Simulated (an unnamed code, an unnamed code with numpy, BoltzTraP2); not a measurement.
# Carriers in MnBr2, part 3 of 4

Aim: where do the bands of MnBr2 have their extrema, how heavy are electrons and holes, and what Seebeck coefficient follows?

unnamed code; DFT PBEsol, scalar-relativistic, plane waves, PAW.

So far, gap on the ground-state mesh (eV): step 2 (a first look on a coarse mesh) 1.35; step 3 (the cell as tabulated) 1.29.

The database entry behind the starting cell has ideal inner coordinates that were not refined, so it need not match the best structure at ambient conditions.

### Step 5. Effective masses

Central differences along 13 directions give the curvature at each extremum. Two step lengths are used, which the caption names.

input.yaml reads:

```yaml
crystal:
  lattice:
    - [3.8199999755, 0.0, 0.0]
    - [-1.9099999877, 3.3082170212, 0.0]
    - [0.0, 0.0, 6.19]
  atoms:
    - { symbol: Mn, position: [0.0, 0.0, 0.0], spin: 4.82 }
    - { symbol: Br, position: [0.3333333333, 0.6666666667, 0.2396372578], spin: 0.13 }
    - { symbol: Br, position: [0.6666666667, 0.3333333333, 0.7603627422], spin: 0.13 }
kpoints:
  mp_grid: { grid: [9, 9, 6] }
hamiltonian:
  xc: pbesol
scf:
  occupations: { method: gaussian, width: 0.01 }
  n_extra_bands: 9
output:
  eigenvalues: true
  populations: true
  eigenstates:
    kpoints:
      - [0.0, -0.5, 0.0]
      - [0.004863775, -0.502431888, 0.0]
      - [0.0, -0.495787847, 0.0]
      - [0.0, -0.5, 0.007881353]
      - [0.003439208, -0.498741162, 0.0]
      - [0.003439208, -0.504698046, 0.0]
      - [0.003439208, -0.501719604, 0.005572958]
      - [0.003439208, -0.501719604, -0.005572958]
      [... 204 more points cut here ...]
magnetization:
  spin_polarized: true
checkpoint:
  read: start.run
  write: ck
  compress: false
  write_wavefunctions: false
  write_every: 100000
```

Run with:

```bash
> dft run input.yaml --threads 2 --pin off --max-ram 5120MiB --backend cpu --events-out ev --progress --plain --runs-dir out
```

Numbers of over 12 decimals in the logs are rounded to 6 here.

What it wrote:

```text
[...]
Crystal: 3 atoms, lattice volume = 78.225 Å³
Basis set: ecut = 420 eV, 1521 PW (Γ)
Bands: 24, of which v1, the nominal top of the filled ones, is band 15 counted from 1 (14 counted from 0)
Symmetry: 12 space group operations
[...]
k-points: 62 of 486
[...]
SCF iter   2: F=-9343.776852 eV  HF=-9343.776852 eV  |F-HF|=4.77e-10  |Δ(HF+E_count)|=   1.91e-8  Δρ=4.77e-7 (↑4.77e-7 ↓4.27e-7)  dr2=3.22e-10  dr2_m=1.00e-10  M=5.000 μB ∫|m|=5.001 μB  ethr=3.97e-12  ⟨swp⟩=6.4  Hψ=11888  notcnv=0
SCF 1 converged in 2 iterations: F = -9343.776852 eV  dr2 = 3.22e-10
[...]
SCF converged after 2 iterations
Magnetization: 5.0000 μB (17.0000 up, 12.0000 down)
Absolute magnetization: 5.0001 μB (∫|ρ↑−ρ↓|, with the PAW one-centre terms)
[...]
Per-site moments (μB) at R_I (Å): [(4.381517, 1.096387), (0.113916, 1.096387), (0.113916, 1.096387)]
Free energy (F): -9343.776852 eV
[...]
Internal energy: -9343.776852 eV  (E = F + TS)
E sigma→0 (E₀):  -9343.776852 eV
Fermi energy:    5.924362 eV
[...]
--- Band table (eV; the first three rows and the last of 124) ---
  k-point 0 ↑: bands = [... 11 lower, 3.2123, 3.6039, 3.6039, 3.8204, 5.1744, 5.1744, 7.9812, 9.5779, ... 5 higher]
  k-point 1 ↑: bands = [... 11 lower, 3.1477, 3.5717, 3.5788, 3.5788, 5.2017, 5.2017, 8.3196, 9.6139, ... 5 higher]
  k-point 2 ↑: bands = [... 11 lower, 2.8819, 3.3613, 3.5302, 3.5302, 5.2544, 5.2544, 8.9996, 9.6677, ... 5 higher]
  k-point 61 ↓: bands = [... 11 lower, 2.9473, 7.1652, 7.3245, 7.3245, 8.1274, 8.1274, 11.7190, 11.9489, ... 5 higher]
--- Löwdin populations: 3 sites ---
  site symbol       q [e]    m [muB]
     0     Mn     13.9847     4.6084
     1     Br      7.4236     0.1779
     2     Br      7.4236     0.1779
  spilling = 0.005800 (of n_electrons = 29.000000)
```

It took 4.7 s on 2 threads of AMD EPYC 9R45, shared host; peak memory 0.61 GiB; 9.2 s of CPU time.

This step gave:

```
gap                             : 1.277 eV
least direct gap at the extrema : 1.362 eV
```

Principal masses from central differences at 0.008 and 0.03 1/Å; none where several bands meet, where no mass tensor could be fitted or where the gap at the point is too small for a parabola. Band extrema:

```
      band  point  k1    k2    k3  valleys in the zone  degeneracy  E - E_VBM (eV)  direct gap there (eV)  m1 (m_e)  m2 (m_e)  m3 (m_e)  DOS mass of one valley (m_e)  conductivity mass (m_e)  non-parabolicity (1/eV)
conduction      M   0  -0.5     0                    3           1           1.277                  1.362     0.569      3.53        23                          3.59                     1.44                        -
conduction      A   0     0  -0.5                    1           2           1.618                  1.618         -         -         -                             -                        -                        -
   valence      A   0     0  -0.5                    1           2               0                  1.618         -         -         -                             -                        -                        -
   valence      M   0  -0.5     0                    3           1         -0.0849                  1.362     0.435      1.91      9.85                          2.02                     1.03                        -
```

Cartesian directions of the cell. Directional masses, by row:

```
      band  point  branch from the edge  offset from the edge (eV)  m along 100 (m_e)  m along 010 (m_e)  m along 001 (m_e)  m along 110 (m_e)  m along 101 (m_e)  m along 011 (m_e)  m along 111 (m_e)
conduction      M                     1                          0              0.569               3.55               21.6              0.982               1.11               7.06               1.47
conduction      A                     1                          0               6.03               6.49               42.6               6.25               10.8               14.7               7.63
conduction      A                     2                          0               1.38               1.36               42.6               1.37               2.64               2.48               2.08
   valence      A                     1                          0               1.76               1.76               3.93               1.76               2.75               5.71               1.67
   valence      A                     2                          0              0.358              0.358               3.93              0.358              0.637              0.568              0.552
   valence      M                     1                          0              0.434               7.48               2.02              0.824              0.718               4.94               1.11
```

The band alignment (eV, zero at the valence-band maximum):

```
              energy (eV)
conduction M         1.28
conduction A         1.62
conduction A         1.62
   valence A         0.00
   valence A         0.00
   valence M        -0.09
```

The refined gap is 1.277 eV, 12 meV under the value on the ground-state mesh, which misses an extremum.

### Step 6. Transport from the interpolated bands

Boltzmann transport with one relaxation time: doping only moves the chemical potential, and τ drops out of the Seebeck and Hall coefficients.

This step: DFT PBEsol, scalar-relativistic, plane waves, PAW (unnamed code with numpy post-processing).

This step gave:

```
hole density-of-states mass at 300 K     : 2.26 m_e, all valleys
electron density-of-states mass at 300 K : 5.4 m_e, all valleys; rough where light
gap used                                 : 1.277 eV
```

Rigid bands, constant relaxation time; rows that the mesh does not resolve are left out; y agrees with x. Transport, by row, the first 40 of 48 rows:

```
T (K)  doping (cm^-3, + holes)  mu - E_VBM (eV)  S x (uV/K)  S z (uV/K)  sigma/tau x (1/(Ω m s))  sigma/tau z (1/(Ω m s))  kappa_e/tau x (W/(m K s))  kappa_e/tau z (W/(m K s))  S² sigma/tau x (W/(m K² s))  S² sigma/tau z (W/(m K² s))  R_H, B along z (cm³/C)  Lorenz number (1e-8 V²/K²)  conductivity mass (m_e)  minority/majority carriers  mean S with tau ~ 1/DOS (uV/K)
  300                 -1.00e21            1.342      -101.9       -39.9                  2.29e19                  3.48e16                    1.25e14                    2.85e11                      2.38e11                     55500000                -0.00301                        1.83                     1.84                    2.50e-24                           -92.5
  300                 -3.00e20            1.285      -198.3      -101.6                  7.18e18                  2.28e16                    3.39e13                    8.19e10                      2.83e11                       2.35e8                   -0.01                        1.57                     1.76                    7.20e-23                          -186.9
  300                 -1.00e20             1.25      -291.5      -193.7                  2.42e18                  1.02e16                    1.09e13                    2.66e10                      2.06e11                       3.81e8                 -0.0301                         1.5                     1.74                    8.40e-22                          -277.8
  300                 -3.00e19            1.217      -394.7      -297.3                  7.31e17                  3.39e15                    3.22e12                     7.89e9                      1.14e11                       3.00e8                    -0.1                        1.47                     1.73                    1.00e-20                          -379.9
  300                 -1.00e19            1.188      -489.2        -392                  2.44e17                  1.17e15                    1.07e12                     2.62e9                      5.84e10                       1.79e8                  -0.301                        1.46                     1.73                    9.40e-20                          -474.1
  300                 -3.00e18            1.157      -592.9      -495.8                  7.32e16                  3.54e14                    3.21e11                     7.87e8                      2.57e10                     86900000                      -1                        1.46                     1.73                    1.00e-18                          -577.6
  300                 -1.00e18            1.128      -687.6      -590.5                  2.44e16                  1.18e14                    1.07e11                     2.62e8                      1.15e10                     41200000                   -3.01                        1.46                     1.73                    9.50e-18                          -672.3
  300                 -1.00e17            1.069        -886      -788.9                  2.44e15                  1.18e13                    1.07e10                   26200000                       1.92e9                      7370000                   -30.1                        1.46                     1.73                    9.50e-16                          -870.7
  300                  1.00e17           0.1745       818.9       821.5                  2.71e15                  5.51e14                    1.76e10                     4.48e9                       1.82e9                       3.72e8                    67.8                        2.22                     1.41                    9.50e-16                           735.5
  300                  1.00e18           0.1149       620.6       623.3                  2.71e16                  5.51e15                    1.76e11                    4.48e10                      1.05e10                       2.14e9                    6.78                        2.22                     1.41                    9.40e-18                           537.2
  300                  3.00e18           0.0863       526.2       529.1                  8.14e16                  1.65e16                    5.29e11                    1.35e11                      2.25e10                       4.62e9                    2.26                        2.22                     1.41                    1.00e-18                           442.8
  300                  1.00e19           0.0546       423.5       426.8                  2.71e17                  5.49e16                    1.77e12                    4.49e11                      4.86e10                       9.99e9                   0.675                        2.22                     1.42                    9.10e-20                             340
  300                  3.00e19           0.0245       331.7       336.4                  8.09e17                  1.63e17                    5.31e12                    1.35e12                      8.90e10                      1.85e10                   0.223                        2.24                     1.42                    9.50e-21                           247.7
  300                  1.00e20          -0.0122       237.5       246.8                  2.65e18                  5.30e17                    1.77e13                    4.54e12                      1.50e11                      3.23e10                  0.0651                        2.28                     1.45                    6.90e-22                           151.6
  300                  3.00e20          -0.0533       166.5       185.6                  7.57e18                  1.52e18                    5.03e13                    1.34e13                      2.10e11                      5.23e10                  0.0203                        2.28                     1.52                    4.70e-23                            76.2
  300                  1.00e21          -0.1117       105.2       139.6                  2.22e19                  4.95e18                    1.34e14                    4.12e13                      2.45e11                      9.65e10                 0.00513                        2.09                     1.71                    1.50e-24                            32.6
  600                 -1.00e21            1.321      -156.2      -147.1                  2.10e19                  3.58e16                    1.89e14                    5.90e11                      5.13e11                       7.74e8                  -0.003                         1.5                     2.01                    3.10e-12                          -138.6
  600                 -3.00e20            1.238      -257.8      -213.1                  6.57e18                  1.40e16                    5.45e13                    1.82e11                      4.37e11                       6.37e8                   -0.01                        1.38                     1.93                    5.20e-11                          -241.5
  600                 -1.00e20            1.175      -352.1      -298.9                  2.21e18                  5.22e15                    1.79e13                    6.00e10                      2.74e11                       4.66e8                 -0.0302                        1.35                     1.91                    5.20e-10                          -335.8
  600                 -3.00e19            1.111      -455.7      -399.9                  6.66e17                  1.63e15                    5.33e12                    1.79e10                      1.38e11                       2.61e8                  -0.101                        1.33                      1.9                     6.00e-9                          -439.5
  600                 -1.00e19            1.053      -550.4      -493.8                  2.22e17                  5.51e14                    1.77e12                     5.97e9                      6.74e10                       1.34e8                  -0.302                        1.33                      1.9                     5.50e-8                          -534.1
  600                 -3.00e18           0.9909      -654.1      -597.1                  6.67e16                  1.66e14                    5.32e11                     1.82e9                      2.86e10                     59200000                   -1.01                        1.33                      1.9                     6.10e-7                          -637.8
  600                 -1.00e18            0.934      -748.8      -690.5                  2.22e16                  5.54e13                    1.78e11                     7.07e8                      1.25e10                     26400000                   -3.02                        1.33                      1.9                     5.50e-6                          -732.5
  600                 -1.00e17            0.815      -945.9      -764.8                  2.23e15                  5.83e12                    2.20e10                     1.12e9                       1.99e9                      3410000                   -30.1                        1.69                      1.9                     5.50e-4                          -928.8
  600                  1.00e17           0.4269       938.8       999.1                  2.02e15                  5.25e14                    2.41e10                     8.20e9                       1.78e9                       5.24e8                    63.2                        2.06                     1.85                     5.50e-4                           845.5
  600                  1.00e18           0.3078       741.9       800.8                  2.02e16                  5.24e15                    1.94e11                    8.19e10                      1.11e10                       3.36e9                    6.34                        1.72                     1.86                     5.50e-6                           648.1
  600                  3.00e18           0.2509       647.3       706.2                  6.05e16                  1.57e16                    5.80e11                    2.45e11                      2.53e10                       7.84e9                    2.11                        1.71                     1.86                     6.10e-7                           553.5
  600                  1.00e19           0.1885       543.8       602.8                  2.01e17                  5.24e16                    1.93e12                    8.17e11                      5.95e10                      1.90e10                   0.633                        1.71                     1.86                     5.50e-8                           450.1
  600                  3.00e19           0.1311       449.9       509.1                  6.02e17                  1.57e17                    5.75e12                    2.44e12                      1.22e11                      4.07e10                    0.21                        1.71                     1.86                     6.00e-9                           356.3
  600                  1.00e20           0.0669       348.5       408.7                  1.98e18                  5.23e17                    1.88e13                    8.00e12                      2.40e11                      8.74e10                  0.0625                         1.7                     1.89                    5.20e-10                           255.6
  600                  3.00e20           0.0048       259.7       322.1                  5.72e18                  1.57e18                    5.37e13                    2.31e13                      3.86e11                      1.62e11                  0.0203                        1.67                     1.95                    5.20e-11                           169.3
  600                  1.00e21          -0.0723       170.2       236.4                  1.71e19                  5.25e18                    1.57e14                    6.96e13                      4.95e11                      2.93e11                 0.00574                        1.62                     2.14                    3.50e-12                            90.6
  900                 -1.00e21            1.285      -186.4      -217.9                  1.88e19                  3.68e16                    2.01e14                    9.12e11                      6.53e11                       1.75e9                  -0.003                        1.19                     2.25                     6.20e-8                          -165.2
  900                 -3.00e20            1.173      -289.7      -298.7                  5.88e18                  1.21e16                    6.01e13                    2.89e11                      4.94e11                       1.08e9                 -0.0101                        1.14                     2.15                     8.70e-7                          -269.7
  900                 -1.00e20            1.083      -384.3      -384.5                  1.98e18                  4.20e15                    2.00e13                    1.10e11                      2.93e11                       6.22e8                 -0.0303                        1.12                     2.13                     8.40e-6                          -364.6
  900                 -3.00e19           0.9873        -488        -466                  5.97e17                  1.30e15                    6.11e12                    7.55e10                      1.42e11                       2.81e8                  -0.101                        1.14                     2.12                     9.50e-5                          -468.3
  900                 -1.00e19           0.9017      -581.5      -402.8                  2.00e17                  4.75e14                    2.37e12                    1.39e11                      6.75e10                     77000000                  -0.302                        1.36                     2.12                     8.60e-4                          -561.7
  900                 -3.00e18           0.8088      -673.1       314.4                  6.08e16                  2.81e14                    1.83e12                    2.22e11                      2.76e10                     27800000                  -0.974                        3.55                      2.1                      0.0094                          -651.1
  900                 -1.00e18           0.7288      -680.1       900.6                  2.27e16                  4.71e14                    3.51e12                    1.37e11                      1.05e10                       3.82e8                   -2.28                        17.3                        -                       0.074                          -643.9
  900                 -1.00e17            0.641      -247.9       965.1                  1.07e16                  1.33e15                    7.10e12                    6.64e10                       6.56e8                       1.24e9                  -0.433                        69.9                        -                        0.71                          -170.2
```

(Part 3 of 4 ends here.)

[Launcher and loader lines and one remark on files are left out of these logs.]

[Logs are printed without paths, hosts, clocks, repeated set-up lines and the standing remarks that a program may print on its own settings, such as how far it seeks lower states.]

[Hosts, paths, dates, database ids (printed as entryN), source tags and the programs' standing remarks are cut or masked in the printed files.]
